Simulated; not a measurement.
Planning a GW calculation on SiO2 (Cristobalite).

The database entry behind the starting cell lists a temperature of 340 K, so it need not match the best structure at ambient conditions.

```
Si O
1.0
     4.98200    0.00000    0.00000
     0.00000    4.98200    0.00000
     0.00000    0.00000    6.96300
Si O
4 8
Direct
  0.29897 0.29897 0.00000
  0.20103 0.79897 0.25000
  0.70103 0.70103 0.50000
  0.79897 0.20103 0.75000
  0.23989 0.10347 0.17813
  0.39653 0.73989 0.42813
  0.76011 0.89653 0.67813
  0.60347 0.26011 0.92813
  0.73989 0.39653 0.57187
  0.89653 0.76011 0.32187
  0.26011 0.60347 0.07187
  0.10347 0.23989 0.82187
```

The cell and positions come from the Crystallography Open Database and are kept as given unless a step says otherwise.

Runs so far (start PBE, PAW set soft_1 files, 4×4×2 mesh). Times are wall times on 1 × NVIDIA H100 80GB HBM3 (shared by 6 runs) with 3 threads of AMD EPYC 7R13 (Zen 3), shared host, good to a factor of about two.

| bands summed | cutoff (eV) | gap on the mesh (eV) | time |
| --- | --- | --- | --- |
| 187 | 54 | 8.451 | 18 s |
| 472 | 108 | 8.602 | 29 s |

What should the next rung give, with 979 bands and screening to 180 eV, and where is the limit?

The error falls about as one over the bands when the cutoff rises with them. A line through the two highest rungs given predicts 8.654 eV; the run gave 8.810 eV, a miss of 0.156 eV, so the law fails here: the steps don't follow it yet. The two highest rungs put the limit near 9.004 eV, the pair below near 8.702 eV; neither can be trusted until a further rung is run.

Gaps are over the mesh's points; an edge off the mesh would be missed. Limits: not at the basis limit; coarse k mesh.

[Paths, hosts, dates, memory and timing lines, banners, echoed tables and standing remarks are left out of the program output.]

[Logs are printed without paths, hosts, clocks, repeated set-up lines and the standing remarks that a program may print on its own settings, such as how far it seeks lower states.]

[Runs of the session that timed out or met a known fault of the program may be left out.]

[Cells called generated may have been cut or substituted from an entry of the Crystallography Open Database or the Materials Project.]

[Hosts, paths, dates, database ids (printed as entryN), source tags and the programs' standing remarks are cut or masked in the printed files.]
